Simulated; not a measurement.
# AlGaN2 (P3m1): Al_i (6-fold void), q = +2, part 3 of 3

One charge state (+2) of a self-interstitial in AlGaN2 (P3m1), run in a cell of 72 host atoms with 1 Al put in.

Plane-wave PAW DFT, PBEsol and r2SCAN; relaxation and single points of a defect supercell at fixed charge in a uniform background.

So far. Step 3 (Single point on the relaxed structure): Under PBEsol at the first k-point of a 2×2×2 shifted mesh, the highest filled state is spin up, spread over 9 of 73 atoms, and the lowest empty one, 0.65 eV above it, is spin down, spread over 12 of 73 atoms.

## (3) Single point on the relaxed structure (continued)

Level of this step: plane-wave PAW DFT, PBEsol; single point of a charged defect supercell on the structure relaxed with PBEsol.

Valence density in the bc plane at fractional x = 0.209, through the centre, with atoms of Ga and N within 0.45 Å of it. It is the smooth field of the valence electrons, not physical close to the nuclei.

Ten steps, logarithmic in the rise over the least value, from '_' (0 e/Å³) to '@' (29 e/Å³), each cell a mean:
```
__..::::....______..::::::..________....::....______
____________________________________________________
____________________________________________________
____....______________....____....____......____....
..::====::..........--++==::........::==++--........
..++@@@@++........::**@@%%--........--%%@@##::......
..++%%%%==..______::**%%##--..____..--##%%**::______
__::----::________..::----..________..::--::..______
__::::::..________..::::::..________..::--::..______
..--====--..______::--====::..____..::==++==::______
::==++++==::____..::==++++--..____..--++++==::..____
..--====--..____..::--====::..____..::====--::..____
__..::::..________....::::..________....::....______
____________________________________________________
____________________________________________________
..::--::....______..::--::........____......____....
::++%%%%==........::++%%##--........::==++--........
::++@@%%==........::**@@%%--........--%%@@##::......
..::++==::....__....--++==::______..--##%%**::______
__..........______........__________..----::..______
__..::::::..____....::::::..________..::--::..______
..::====--::..__..::====--::______..::======::______
..--++++==::......--++++++--..____..--++++==::..____
..--====--::..__..::======::..____..::====--::..____
```
Columns run along b (9.4 Å), rows up along c (10.2 Å). Atoms in or near the plane, at fractional coordinates: Ga at (0.11, 0.28), N at (0.12, 0.05), Ga at (0.11, 0.75), N at (0.11, 0.55), Ga at (0.45, 0.27), N at (0.43, 0.05), Ga at (0.45, 0.75), N at (0.45, 0.55), Ga at (0.78, 0.25), N at (0.78, 0.06), Ga at (0.78, 0.75), N at (0.78, 0.56).

## (4) Single point on the relaxed structure, r2SCAN

r2SCAN on the same structure is run to see how far the result rests on the functional, though not on the errors that semilocal functionals share; the sampling changes too, to one point at (¼, ¼, ¼), so differences hold both changes.

The sampling is now one point at (¼, ¼, ¼).

qp2_M1.r2scan/input.yaml

```yaml
crystal:
  checkpoint: "../qp2_M1.relax.run"
  host: checkpoint
total_charge: 2
basis:
  ecutwfc: 500
  xc_grid: 2
hamiltonian:
  xc: r2scan
kpoints:
  mp_grid: { grid: [1, 1, 1], shift: [0.25, 0.25, 0.25] }
magnetization:
  spin_polarized: true
  initial_magnetization: 1
  spin_locking: { lock_magnetization: hard }
scf:
  occupations: { method: fermi_dirac, width: 0.01 }
  max_iter: 80
output:
  forces: true
  eigenvalues: true
  charged_corrections:
    epsilon: [5.11, 5.11, 5.28]
    static_epsilon: [9.11, 9.11, 10.27]
    defect_position: [0.209209, 0.271271, 0.152244]
checkpoint:
  write: "../qp2_M1.r2scan.run"
  compress: false
  write_wavefunctions: false
  write_every: 100000
```

On the command line:

```sh
$ dft run input.yaml --threads 4 --pin off --max-ram 7536MiB --backend cpu --events-out ev --progress --plain --runs-dir out
```

Numbers of over 12 decimals in the logs are rounded to 6 here.

Log:

```text
[...]
Warning: This run holds its total moment fixed (magnetization.spin_locking.lock_magnetization: hard) and mixes its density by anderson or broyden (scf.mixing.algorithm, typed or taken by auto). [...]
[...]
Crystal: 73 atoms, lattice volume = 786.622 Å³
Basis set: ecut = 500 eV, 20017 PW (Γ), exchange–correlation on 144×144×150 points (8 copies of the dense FFT grid, shifted against one another)
Bands: 308, of which v1, the nominal top of the filled ones, is band 235 counted from 1 (234 counted from 0)
Symmetry: 1 space group operations
[...]
k-points: 1
[...]
Starting moments: Σ|m| = 1 μB on 73 of 73 sites
[...]
Free energy (F): -92444.000673 eV
[...]
Internal energy: -92444.000673 eV  (E = F + TS)
E sigma→0 (E₀):  -92444.000673 eV
Fermi energy:    11.875592 (↑ 12.146487, ↓ 10.382900) eV
[...]
--- Forces (eV/Å), atoms counted from 1 ---
  atom   1  Al    -0.00162228    -0.01148694    -0.08440118
  atom   2  Ga    -0.04982935     0.02344833     0.03493742
  atom   3  N     -0.11221866     0.05934854     0.00873624
  atom   4  N      0.00573057    -0.03120104     0.08282947
  [... 5 atoms left out ...]
  atom  10  Ga    -0.00242705    -0.05341689     0.03638136
  atom  11  N      0.00171603    -0.12174373     0.00418428
  [... 24 atoms left out ...]
  atom  36  N      0.02614309     0.00889976     0.07907110
  atom  37  Al    -0.02387485    -0.01225262    -0.02046340
  [... 12 atoms left out ...]
  atom  50  Ga     0.05655800     0.02738172     0.04033495
  atom  51  N      0.08894633     0.04871526     0.00561502
  [... 21 atoms left out ...]
  atom  73  Al     0.01050054     0.00588066    -0.32688161
  max |Σ_I F_I| component: 5.03e-2 eV/Å
[...]
--- Band table (eV) ---
[...]
[key lines of the parts left out:]
SCF converged after 15 iterations
Magnetization: 1.0000 μB (235.0000 up, 234.0000 down)
```

Elapsed: 72 s, on 4 threads of Arm Neoverse V2, shared host; peak memory 3.4 GiB.

Under r2SCAN at one point at (¼, ¼, ¼) the largest force component on this structure is 0.33 eV/Å, so it isn't at rest in these settings. Filled and empty levels lie 1.36 eV apart, against 0.67 eV under PBEsol at the same k-points.

The largest moments in the atoms' spheres: N36 0.09, N12 0.09, N4 0.09, Al73 0.08, N51 0.04, N11 0.04 μB.

From the caveats of place-levels on the PBEsol run of this state at a 2×2×2 shifted mesh, each cut to its opening words:

- charge +2 (1 μB): it parts from the run at its places by a charge that spreads by about 2.2 Å along one vector (1.4 Å or more is wide), by its potential at epsilon [5.11, 5.11, [...]

## (5) Results

```json
{
 "charge": "+2",
 "total moment": "1.00 μB, locked in the input",
 "energy gained in the first finished relaxation of this state as set up": "10.91 eV, from the start as set up",
 "largest displacement from the places given at the start (PBEsol)": "0.85 Å",
 "neighbours of Al73 (PBEsol)": "N 1.88, N 1.88, N 1.88, Ga 2.43, Ga 2.43, Ga 2.43, Al 2.45, Al 2.45, Al 2.45 Å",
 "correction by place-levels, image charge and alignment (PBEsol)": "1.29 eV",
 "highest filled state at the first k-point": "spin up, spread over 9 of 73 atoms",
 "lowest empty state at the first k-point": "0.65 eV above it, spin down, spread over 12 of 73 atoms",
 "largest contact hyperfine coupling": "896 MHz (27Al, Al73)"
}
```

**Reading.** At charge +2 the cell relaxes by 10.91 eV from its start (a figure that depends in part on that start) in its first finished relaxation; after the last one (PBEsol) atoms stand up to 0.85 Å from the places given at the start; at the first k-point the highest filled state is spread over 9 of 73 atoms and the lowest empty one lies 0.65 eV above it. place-levels (PBEsol) holds charge +2 at 1 μB, and puts (+3/+2) at 2.04 eV and (+2/+1) at 2.06 eV above the valence top, with a gap of 2.82 eV. The energy fell by 10.915 eV from the randomly displaced start; against the sites as typed, Al73 ends farthest off, by 0.85 Å, once the mean shift is taken out. Al73 ends 0.85 Å from where it was put, so the defect's name tells the start alone. Under PBEsol at a 2×2×2 shifted mesh the largest force component on this structure is 0.10 eV/Å, so it isn't at rest in these settings. Against a neutral run at the same places, place-levels reads the difference in charge as wide (2.22 Å where it is widest against the cell, wide from 1.42 Å); the carrier so read can be that of either run. Limits: PBEsol makes the gap too small and tends to spread out bound carriers; force components of up to 0.10 eV/Å remain in a run at the final settings.

[Logs are printed without paths, hosts, clocks, repeated set-up lines and the standing remarks that a program may print on its own settings, such as how far it seeks lower states.]

[Hosts, paths, dates, database ids (printed as entryN), source tags and the programs' standing remarks are cut or masked in the printed files.]

[A defect's name tells the site on which it was built; relaxed atoms can leave that site.]

[For some hosts the program warned that the k-mesh of the response run may be too coarse for force constants and the static dielectric constant; such warnings are not shown here.]
